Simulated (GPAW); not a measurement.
Records of electronic-structure calculations.

```cif
data_li3as
_symmetry_space_group_name_H-M 'P6_3/mmc'
_symmetry_Int_Tables_number 194
_cell_length_a 4.3870
_cell_length_b 4.3870
_cell_length_c 7.8100
_cell_angle_alpha 90.000
_cell_angle_beta 90.000
_cell_angle_gamma 120.000
_cell_volume 130.17
loop_
_atom_site_label
_atom_site_type_symbol
_atom_site_symmetry_multiplicity
_atom_site_Wyckoff_symbol
_atom_site_fract_x
_atom_site_fract_y
_atom_site_fract_z
_atom_site_occupancy
Li1 Li 2 b 0.00000 0.00000 0.25000 1
Li2 Li 4 f 0.33333 0.66667 0.59700 1
As1 As 2 c 0.33333 0.66667 0.25000 1
_calc_subject 'A GW chain in GPAW: Li3As (P6_3/mmc)'
_calc_method 'DFT, LDA, plane waves, PAW (and 1 further level or step)'
_calc_program 'GPAW 26.7.0'
_calc_settings_of_one_run 'cutoff 600 eV, GPAW PAW setups 1.2.1 data release, 3×3×2 k-mesh, nbands 164'
_calc_cost '3 runs, 84 s in all on 4 MPI ranks of Arm Neoverse V1, shared host (the runs of this entry)'
_calc_notes 'The database entry behind the starting cell is an old determination (1937). The cell and positions come from the Crystallography Open Database and are kept as given unless a step says otherwise. Limits: no spin-orbit coupling. Bands and cutoff are finite, so the gap is not at the basis limit. The miss can reach some tenths of an eV and take either sign; the mesh is an error of its own. The 3×3×2 mesh is coarse for this cell, which bears on the long-range parts of exchange and screening.'
_calc_lda_gap '0.81 eV, indirect'
_calc_g0w0_gap_on_the_mesh '1.33 eV'
_calc_gw_settings '3×3×2 mesh, 154 bands, screening to 65 eV, Godby-Needs plasmon pole'
_calc_known_limits 'not at the basis limit; no spin-orbit coupling; coarse k mesh'
```

[Paths, hosts, dates, memory and timing lines, banners, echoed tables and standing remarks are left out of the program output.]

[Logs are printed without paths, hosts, clocks, repeated set-up lines and the standing remarks that a program may print on its own settings, such as how far it seeks lower states.]

[Runs of the session that timed out or met a known fault of the program may be left out.]

[Hosts, paths, dates, database ids (printed as entryN), source tags and the programs' standing remarks are cut or masked in the printed files.]
